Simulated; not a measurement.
## Magnetic state of GdSe from several starts

Aim: find out whether GdSe carries moments, and which collinear order costs least.

Program: an electronic-structure code. Level of theory: PBE with U = 6 eV on Gd f; plane-wave spin-polarised DFT, collinear, PAW, self-consistent single point; PAW set soft_1. Results are calculated unless marked as measured.

**1. The starting structure**

It takes space group Fm-3m (No. 225, cubic). The conventional cell has a = 5.771 Å, b = 5.771 Å, c = 5.771 Å, α = 90.00°, β = 90.00°, γ = 90.00°. Nearest to Gd lie 6 Se at 2.89 Å. Nearest to Se lie 6 Gd at 2.89 Å. Farther neighbours and most contacts between anions are not listed.

**2. Start 1: ferro +**

A self-consistent run from these starting moments shows which magnetic state they lead to.

All moments start parallel, the simplest order.

File input.yaml:

```yaml
crystal:
  lattice:
    - [0.0, 2.8855, 2.8855]
    - [2.8855, 0.0, 2.8855]
    - [2.8855, 2.8855, 0.0]
  atoms:
    - { symbol: Gd, position: [0.0, 0.0, 0.0], spin: 7.0 }
    - { symbol: Se, position: [0.5, 0.5, 0.5] }
magnetization:
  spin_polarized: true
kpoints:
  mp_grid: { grid: [8, 8, 8] }
hamiltonian:
  xc: pbe
  hubbard:
    sites: [{ species: Gd, l: f, u_eff: 6.0 }]
    projectors: ortho-atomic
  pseudopotentials: { kind: paw, paw: { folder: soft_1 } }
scf:
  occupations: { method: fermi_dirac, width: 0.05 }
  lower_state_search: "off"
checkpoint:
  write: ground.run
  compress: false
  write_wavefunctions: false
  write_every: 100000
```

Run with:

```bash
$ dft run input.yaml --threads 4 --pin off --max-ram 8192MiB --backend cpu --events-out ev --progress --plain --runs-dir out
```

Numbers of over 12 decimals in the logs are rounded to 6 here.

Output:

```text
Engine: dft, aarch64-unknown-linux-gnu
Pseudopotentials: kind: paw
Pseudopotential: Gd, paw, valence charge 18, recommended cutoff 420 eV (normal), soft_1/Gd.paw
Pseudopotential: Se, paw, valence charge 16, recommended cutoff 420 eV (normal), soft_1/Se.paw
Functional definition: PBE
  parameter kappa = 0.804
  parameter beta = 0.066725
  exchange = pbe_x(kappa = kappa, mu = beta*pi^2/3)
  correlation = pbe_c(beta = beta)
Crystal: 2 atoms, lattice volume = 48.050 Å³
Basis set: ecut = 420 eV, 941 PW (Γ)
Bands: 25, of which v1, the nominal top of the filled ones, is band 17 counted from 1 (16 counted from 0)
Symmetry: 48 space group operations
Space group: Fm-3m (ITA 225), of the structure as read, at distance tolerance 3.6e-5 Å
Magnetic group: BNS 225.116 (UNI 1618), of the structure as read, at distance tolerance 3.6e-5 Å
k-points: 29 of 512
Non-local potential: Gd, projectors of the file, l = 0: 3, l = 1: 2, l = 2: 2, l = 3: 3
Non-local potential: Se, projectors of the file, l = 0: 2, l = 1: 2, l = 2: 3, l = 3: 1
PAW form: soft (Blöchl's): semilocal exchange-correlation on the pseudo side does not see the compensation charge
PAW one-centre angular grid: Gd, 590 points (default); XC on 64 Gauss nodes
PAW one-centre angular grid: Se, 590 points (default); XC on 64 Gauss nodes
Initial density: superposition of atomic densities (chi_scale 0.1, normalization cell, long waves kept (reshape's long-wave potential 0.00 eV rms))
Starting moments: Σ|m| = 7 μB on 1 of 2 sites
Initial wavefunctions: pseudopotential atomic-orbital guess
Functional: x = pbe(κ = 0.804, μ = 0.219515), c = pbe(β = 0.066725)
SCF iter   1: F=—  HF=-14802.991830 eV  |F-HF|=—  |Δ(HF+E_count)|=         —  Δρ=2.08e-1 (↑2.08e-1 ↓1.95e-1)  dr2=4.09e0  dr2_m=1.74e1  M=7.131 μB ∫|m|=7.364 μB  β_m=1.00  ethr=3.10e-3  ⟨swp⟩=6.0  Hψ=13341  notcnv=0  defer=2
automatic band count: the SCF goes on with 29 bands, as 25 were too few: the levels above may hold too much charge
preconditioner: auto → Kerker (q_TF=auto, 2.575 Å⁻¹)  [metal: Δε(μ)=0.083 eV  Ē_g=15.334 eV  σ=0.050 eV  W_gap=0.39  n_scr=14 (ndim 8)  ℏωp=25.1 eV  f_vac=0.000  D(μ)=5.70/eV (n_scr^D=64)]
spin=Collinear: Kerker preconditioning applied to the charge; magnetization (m = ρ↑ − ρ↓) channel mixes plain (no charge-response kernel on spin).
SCF iter   2: F=—  HF=-14800.460624 eV  |F-HF|=—  |Δ(HF+E_count)|=    2.53e0  Δρ=5.18e-2 (↑3.30e-2 ↓5.18e-2)  dr2=1.36e0  dr2_m=5.16e-1  M=7.266 μB ∫|m|=7.430 μB  β_m=1.00  ethr=3.10e-3  ⟨swp⟩=3.0  Hψ=3796  notcnv=0  defer=166
SCF iter   3: F=—  HF=-14802.040174 eV  |F-HF|=—  |Δ(HF+E_count)|=    1.58e0  Δρ=1.41e-2 (↑1.39e-2 ↓1.41e-2)  dr2=4.23e-1  dr2_m=3.95e-3  M=7.221 μB ∫|m|=7.346 μB  β_m=1.00  ethr=3.10e-3  ⟨swp⟩=2.6  Hψ=2826  notcnv=0  defer=166
SCF iter   4: F=—  HF=-14803.576093 eV  |F-HF|=—  |Δ(HF+E_count)|=    1.54e0  Δρ=4.18e-3 (↑4.18e-3 ↓3.29e-3)  dr2=7.58e-3  dr2_m=2.25e-3  M=7.245 μB ∫|m|=7.340 μB  β_m=1.00  ethr=1.24e-3  ⟨swp⟩=2.9  Hψ=3407  notcnv=0  defer=170
SCF iter   5: F=—  HF=-14804.317269 eV  |F-HF|=—  |Δ(HF+E_count)|=   7.41e-1  Δρ=2.55e-3 (↑2.55e-3 ↓1.77e-3)  dr2=5.61e-3  dr2_m=3.15e-4  M=7.258 μB ∫|m|=7.345 μB  β_m=1.00  ethr=2.23e-5  ⟨swp⟩=3.4  Hψ=3524  notcnv=0  defer=170
SCF iter   6: F=—  HF=-14804.714152 eV  |F-HF|=—  |Δ(HF+E_count)|=   3.97e-1  Δρ=3.17e-3 (↑3.17e-3 ↓8.78e-4)  dr2=6.77e-3  dr2_m=7.06e-4  M=7.265 μB ∫|m|=7.350 μB  β_m=0.30  ethr=1.65e-5  ⟨swp⟩=3.0  Hψ=3586  notcnv=0  defer=170
Mixer restart at iter 6: flushing history
spin-set hold released at iteration 6 (site moments contracting): the magnetisation degrees of freedom join the quasi-Newton model from the next iteration; the mixer history was flushed
SCF iter   7: F=—  HF=-14804.895595 eV  |F-HF|=—  |Δ(HF+E_count)|=   1.81e-1  Δρ=1.43e-3 (↑1.43e-3 ↓6.53e-4)  dr2=1.07e-3  dr2_m=3.44e-4  M=7.266 μB ∫|m|=7.350 μB  β_m=0.65  ethr=1.65e-5  ⟨swp⟩=2.0  Hψ=2994  notcnv=0  defer=170
SCF iter   8: F=—  HF=-14805.090290 eV  |F-HF|=—  |Δ(HF+E_count)|=   1.95e-1  Δρ=2.67e-3 (↑2.67e-3 ↓1.59e-4)  dr2=2.69e-3  dr2_m=8.00e-4  M=7.267 μB ∫|m|=7.347 μB  β_m=0.55  ethr=3.14e-6  ⟨swp⟩=3.2  Hψ=3886  notcnv=0  defer=170
SCF iter   9: F=—  HF=-14805.086717 eV  |F-HF|=—  |Δ(HF+E_count)|=   3.57e-3  Δρ=5.39e-4 (↑5.39e-4 ↓3.63e-4)  dr2=3.19e-5  dr2_m=8.65e-5  M=7.268 μB ∫|m|=7.349 μB  β_m=0.78  ethr=3.14e-6  ⟨swp⟩=3.2  Hψ=3260  notcnv=0  defer=170
SCF iter  10: F=—  HF=-14805.086772 eV  |F-HF|=—  |Δ(HF+E_count)|=   5.47e-5  Δρ=1.50e-4 (↑1.50e-4 ↓1.01e-4)  dr2=4.94e-6  dr2_m=6.19e-6  M=7.269 μB ∫|m|=7.350 μB  β_m=0.89  ethr=9.37e-8  ⟨swp⟩=2.2  Hψ=2651  notcnv=0  defer=170
SCF iter  11: F=—  HF=-14805.086776 eV  |F-HF|=—  |Δ(HF+E_count)|=   3.84e-6  Δρ=1.38e-5 (↑1.29e-5 ↓1.38e-5)  dr2=2.39e-7  dr2_m=1.32e-8  M=7.270 μB ∫|m|=7.350 μB  β_m=0.82  ethr=1.45e-8  ⟨swp⟩=2.1  Hψ=2510  notcnv=0  defer=170
SCF iter  12: F=—  HF=-14805.086776 eV  |F-HF|=—  |Δ(HF+E_count)|=   1.29e-8  Δρ=7.68e-6 (↑6.26e-6 ↓7.68e-6)  dr2=8.25e-8  dr2_m=3.60e-9  M=7.270 μB ∫|m|=7.350 μB  β_m=0.90  ethr=2.94e-10  ⟨swp⟩=3.7  Hψ=4021  notcnv=0
SCF iter  13: F=-14805.086776 eV  HF=-14805.086776 eV  |F-HF|=3.75e-9  |Δ(HF+E_count)|=   6.69e-8  Δρ=2.37e-6 (↑1.90e-6 ↓2.37e-6)  dr2=9.34e-9  dr2_m=1.96e-10  M=7.270 μB ∫|m|=7.350 μB  ethr=2.43e-10  ⟨swp⟩=3.0  Hψ=3411  notcnv=0
SCF 1 converged in 13 iterations: F = -14805.086776 eV  dr2 = 9.34e-9
  greatest PAW one-centre occupation: 1.000 electrons in one spin orbital (limit 2), on the Se atom at site 1 (counted from 0), in its partial waves of l = 2
SCF converged after 13 iterations
Magnetization: 7.2697 μB (20.6349 up, 13.3651 down)
Absolute magnetization: 7.3487 μB (∫|ρ↑−ρ↓|, with the PAW one-centre terms)
Spin contamination: 0.0098 ħ² per cell (⟨S²⟩ above its minimum at these occupations)
Per-site moments (μB) at R_I (Å): [(7.093053, 1.19026875), (-0.036852, 1.19026875)]
Free energy (F): -14805.086776 eV
Harris-Foulkes:  -14805.086776 eV  (|F-HF|=3.75e-9)
Internal energy: -14805.079535 eV  (E = F + TS)
E sigma→0 (E₀):  -14805.083156 eV
Entropy (-TS):   -0.007241 eV (-3.620 meV/atom)
Fermi energy:    14.214661 eV
--- Per-component energies (eV) ---
  E_band       = -353.735594
  E_kinetic    = 472.704592
  E_local      = -4478.205904  (includes V_loc(G=0)·N_el)
  E_nonlocal   = 91.235479
  E_hartree    = 2150.279482
  E_xc         = -304.433511
  E_vxc        = -311.663508  (∫ρ·V_xc dr)
  E_hubbard    = 0.141588  (on-site DFT+U / exact-exchange correction)
  E_vhub       = -20.817667  (the Hubbard potential's part of the band-sum identity)
  E_paw        = -8636.100548  (= ΣΔE_a)
  E_vpaw       = -407.544582  (= ΣTr[D̂ρ^β])
  E_aug_tail   = -0.000383  (compensation charges beyond the density's cutoff)
  E_ewald      = -4100.700330
  E_smearing   = -0.007241  (= −TS)
  E_closure    = 0.000000  (closes the sum)
  Σ components = -14805.086776   (vs F -14805.086776, Δ=0.00e0)
Occupation matrices written to <dir>
```

Wall time 1.6 s (4 threads of Arm Neoverse V2, shared host); peak memory 0.36 GiB.

Site moment by atom:

```csv
atom,site moment (μB)
Gd1,7.09
Se2,-0.04
```

The run ends ferromagnetic, with moments up to 7.09 μB.

**3. Start 2: antiferro q=(0,0,1/2) +−**

Wavevectors q are in fractions of the reciprocal vectors of the first cell as typed.

Now an order with opposed moments, at the same cutoff and smearing.

The cell is doubled to 4 atoms to hold this order.

input.yaml, the sections that differ from step 2:

```yaml
crystal:
  lattice:
    - [0.0, 2.8855, 2.8855]
    - [2.8855, 0.0, 2.8855]
    - [5.771, 5.771, 0.0]
  atoms:
    - { symbol: Gd, position: [0.0, 0.0, 0.0], spin: 7.0 }
    - { symbol: Gd, position: [0.0, 0.0, 0.5], spin: -7.0 }
    - { symbol: Se, position: [0.5, 0.5, 0.25] }
    - { symbol: Se, position: [0.5, 0.5, 0.75] }
kpoints:
  mp_grid: { grid: [8, 8, 4] }
# magnetization, hamiltonian, scf, checkpoint: as in step 2
```

Output:

```text
[...]
Crystal: 4 atoms, lattice volume = 96.100 Å³
Basis set: ecut = 420 eV, 1901 PW (Γ)
Bands: 50, of which v1, the nominal top of the filled ones, is band 34 counted from 1 (33 counted from 0)
Symmetry: 12 space group operations
[...]
k-points: 35 of 256
[...]
Starting moments: Σ|m| = 14 μB on 2 of 4 sites
Starting magnetic order: antiferromagnet; a translation exchanges its spin sublattices: spin-degenerate at every k-point
[...]
SCF iter   1: F=—  HF=-29606.293592 eV  |F-HF|=—  |Δ(HF+E_count)|=         —  Δρ=2.02e-1 (↑2.02e-1 ↓2.02e-1)  dr2=8.28e0  dr2_m=3.50e1  M=0.000 μB ∫|m|=14.813 μB  β_m=1.00  ethr=3.10e-3  ⟨swp⟩=5.3  Hψ=6155  notcnv=0  defer=5
[...]
SCF iter  13: F=-29610.208259 eV  HF=-29610.208259 eV  |F-HF|=1.27e-8  |Δ(HF+E_count)|=   3.74e-8  Δρ=2.12e-6 (↑2.12e-6 ↓2.12e-6)  dr2=1.53e-8  dr2_m=7.91e-10  M=0.000 μB ∫|m|=14.807 μB  ethr=1.12e-10  ⟨swp⟩=4.0  Hψ=4484  notcnv=0
SCF 1 converged in 13 iterations: F = -29610.208259 eV  dr2 = 1.53e-8
[...]
SCF converged after 13 iterations
Magnetization: 0.0000 μB (34.0000 up, 34.0000 down)
Absolute magnetization: 14.8084 μB (∫|ρ↑−ρ↓|, with the PAW one-centre terms)
[...]
Per-site moments (μB) at R_I (Å): [(7.122973, 1.190269), (-7.122973, 1.19026875), (8.396498486254527e-18, 1.19026875), (-3.068607217637371e-17, 1.190269)]
Free energy (F): -29610.208259 eV
[...]
Internal energy: -29610.188780 eV  (E = F + TS)
E sigma→0 (E₀):  -29610.198520 eV
Entropy (-TS):   -0.019479 eV (-4.870 meV/atom)
Fermi energy:    14.210997 eV
[...]
Occupation matrices written to <dir>
```

The job ended after 3.4 s (4 threads; peak memory 0.62 GiB).

Site moment by atom:

```csv
atom,site moment (μB)
Gd1,7.12
Gd2,-7.12
Se3,0.00
Se4,0.00
```

The run ends antiferromagnetic, with moments up to 7.12 μB, 8.68 meV an atom below the first run in free energy.

**4. Start 3: antiferro q=(0,1/2,1/2) +−**

A self-consistent run from these starting moments shows which magnetic state they lead to.

The cell is doubled to 4 atoms to hold this order.

This run holds the same structure in another cell (b 4.081 → 8.161 Å, c 8.161 → 7.068 Å, α 60.0 → 30.0°, β 60.0 → 54.7°).

input.yaml, the sections that differ from step 3:

```yaml
crystal:
  lattice:
    - [0.0, 2.8855, 2.8855]
    - [5.771, 0.0, 5.771]
    - [5.771, 2.8855, 2.8855]
  atoms:
    - { symbol: Gd, position: [0.0, 0.0, 0.0], spin: 7.0 }
    - { symbol: Gd, position: [0.0, 0.5, 0.0], spin: -7.0 }
    - { symbol: Se, position: [0.5, 0.0, 0.5] }
    - { symbol: Se, position: [0.5, 0.5, 0.5] }
kpoints:
  mp_grid: { grid: [8, 4, 8] }
# magnetization, hamiltonian, scf, checkpoint: as in step 3
```

Output:

```text
[...]
Absolute magnetization: 14.5303 μB (∫|ρ↑−ρ↓|, with the PAW one-centre terms)
[...]
Per-site moments (μB) at R_I (Å): [(7.075151, 1.190269), (-7.075151, 1.19026875), (0.013820, 1.19026875), (-0.013820, 1.190269)]
Free energy (F): -29610.164212 eV
[...]
Internal energy: -29610.143136 eV  (E = F + TS)
E sigma→0 (E₀):  -29610.153674 eV
Entropy (-TS):   -0.021076 eV (-5.269 meV/atom)
Fermi energy:    14.223950 eV
[...]
Occupation matrices written to <dir>
[key lines of the parts left out:]
SCF converged after 13 iterations
Magnetization: 0.0000 μB (34.0000 up, 34.0000 down)
```

It took 4.1 s on 4 threads; peak memory 0.63 GiB.

Site moment by atom:

```csv
atom,site moment (μB)
Gd1,7.08
Gd2,-7.08
Se3,0.01
Se4,-0.01
```

The run ends antiferromagnetic, with moments up to 7.08 μB, 2.33 meV an atom above the first run in free energy.

**5. The states side by side**

Lowest of the starts tried; no proof of the ground state. Ranking, by row:

```csv
typed order,final state,order kept,energy over the lowest (meV an atom),energy (meV a magnetic atom),largest moment (μB),net moment (μB a cell),atoms
"antiferro q=(0,0,1/2) +-",antiferromagnetic,yes,0,0,7.123,0,4
ferro +,ferromagnetic,yes,8.677,17.35,7.093,7.27,2
"antiferro q=(0,1/2,1/2) +-",antiferromagnetic,yes,11.01,22.02,7.075,0,4
```

**6. Do the couplings give these energies?**

Couplings from a run on the lowest state (constrained moments), the nearest shells, then any above a tenth of the largest J:

```csv
pair,distance (Å),mean J (meV),range within the shell (meV)
Gd–Gd,4.08,-0.477,0.0073
Gd–Gd,5.77,-1.91,0
Gd–Gd,7.07,0.309,0.14
Gd–Gd,8.16,-0.0103,0.081
Gd–Gd,9.12,0.168,0.013
Gd–Gd,10.00,0.0148,0.023
```

With E = −Σ J e·e over ordered pairs, summed pair by pair out to 10.80 Å, the orders cost (meV a magnetic atom):

```csv
typed order,self-consistent,from the couplings
"antiferro q=(0,0,1/2) +-",0.0,0.0
ferro +,17.4,18.3
"antiferro q=(0,1/2,1/2) +-",22.0,23.7
```

**7. Outcome**

| Property | Result |
| --- | --- |
| lowest state found | antiferromagnetic (typed antiferro q=(0,0,1/2) +−) |
| largest site moment in that state | 7.12 μB |
| net moment a cell in that state | 0 μB |
| next state | ferromagnetic, 17.4 meV a magnetic atom higher |

Of the runs that finished, the antiferromagnetic state from the start «antiferro q=(0,0,1/2) +−» lies lowest, with moments up to 7.12 μB, 17 meV a magnetic atom below the next, a ferromagnetic state. The moments on Gd change by no more than 1 % between the orders, so they keep their size. A coupling run on the lowest state with moments reads a negative rotation (-0.68 meV a cell at q = (0.00, -0.50, 0.00) of its cell, a point of a coarse mesh), so another order, collinear or not, may lie lower; for orders in the ranking the self-consistent energies outweigh this reading. The couplings rank the orders as the self-consistent runs do; the largest miss is 1.66 meV, on an order at 22.0 meV.

To bear in mind: Only free energies at a smearing of 0.05 eV are compared; with states at the Fermi level the differences shift at zero width. Only 3 distinct end states were reached, which is no proof of the ground state: further patterns and wavevectors are not in the ranking. The cell is a database entry; whether it is the phase that this substance takes at low temperature was not checked, so the results belong to this structure alone. The program's own search for lower states was off in the run that this rests on. The 4f shell is half filled, so it carries no orbital moment to first order.

[Logs and program files are shortened in this print: banners, set-up blocks, solver, clock and traceback lines can be left out without a mark of their own.]

[Logs are printed without paths, hosts, clocks, repeated set-up lines and the standing remarks that a program may print on its own settings, such as how far it seeks lower states.]

[Hosts, paths, dates, database ids (printed as entryN), source tags and the programs' standing remarks are cut or masked in the printed files.]

[Where a cell is said to come from a database of computed structures, the database is the Materials Project.]
